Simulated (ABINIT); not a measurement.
NaF (Villiaumite), treated twice.

The structure is cubic, space group Fm-3m (No. 225). Conventional cell: a = 4.640 Å, b = 4.640 Å, c = 4.640 Å, α = 90.00°, β = 90.00°, γ = 90.00°. Nearest to Na lie 6 F at 2.32 Å. F has 6 Na at 2.32 Å nearest. Farther neighbours and most contacts between anions are not listed.

```
Na F
1.0
     0.00000    2.32000    2.32000
     2.32000    0.00000    2.32000
     2.32000    2.32000    0.00000
Na F
1 1
Direct
  0.00000 0.00000 0.00000
  0.50000 0.50000 0.50000
```

The cell and positions come from the Crystallography Open Database and are kept as given unless a step says otherwise.

The first (ABINIT, G0W0 on PBEsol, norm-conserving files, 4×4×4 mesh, 26 bands, screening to 108.8 eV, Godby-Needs plasmon pole) moved the gap on the mesh from 6.18 eV to 10.56 eV.

Q: What gap does the second give (ABINIT, QSGW on PBEsol, norm-conserving files, 4×4×4 mesh, 26 bands, screening to 108.8 eV, Godby-Needs plasmon pole, carried to self-consistency)?

12.67 eV, that is +2.11 eV from the first. Updating levels and orbitals weakens the screening, and without vertex terms the gap overshoots.

The 4×4×4 mesh is coarse for this cell, which bears on the long-range parts of exchange and screening.

In the updated screening the q = 0 part is built from Kohn-Sham bands under a rigid shift, the other q from the quasiparticle levels.

Wall times in the study that this comes from, which may hold more runs than are used here (ABINIT, PBEsol, NaF, 2 atoms, cutoff 38 Ha), all on 4 MPI ranks of Arm Neoverse V1, shared host:

| run | k-mesh | bands | screening cutoff | frequencies | runs | wall time |
| --- | --- | --- | --- | --- | --- | --- |
| SCF | 8×8×8 | – | – | – | 1 | 8.2 s |
| states at fixed density | 4×4×4 | 30 | – | – | 1 | 3.4 s |
| screening | 4×4×4 | 26 | 4 Ha | plasmon pole | 1 | 3.7 s |
| G0W0 self-energy | 4×4×4 | 26 | 4 Ha | plasmon pole | 1 | 2.3 s |
| QSGW self-energy, one cycle | 4×4×4 | 26 | 4 Ha | plasmon pole | 9 | 24 to 25 s each |
| screening, one cycle | 4×4×4 | 26 | 4 Ha | plasmon pole | 14 | 2.2 to 3.6 s each |

Each time is that of one step. Some steps read the files of earlier runs, which need not all be listed here.

[Paths, hosts, dates, memory and timing lines, banners, echoed tables and standing remarks are left out of the program output.]

[Logs are printed without paths, hosts, clocks, repeated set-up lines and the standing remarks that a program may print on its own settings, such as how far it seeks lower states.]

[Runs of the session that timed out or met a known fault of the program may be left out.]

[Hosts, paths, dates, database ids (printed as entryN), source tags and the programs' standing remarks are cut or masked in the printed files.]

[G0W0 gaps are taken among the corrected bands and points alone; a level outside them can change the order at an edge.]

[Where the unnamed code stands beside ABINIT at settings called matched, ABINIT's density can come from a denser mesh and the files from another edition; pairs whose starting gaps differed by over 0.03 eV were left out, so agreement reads better than it is.]
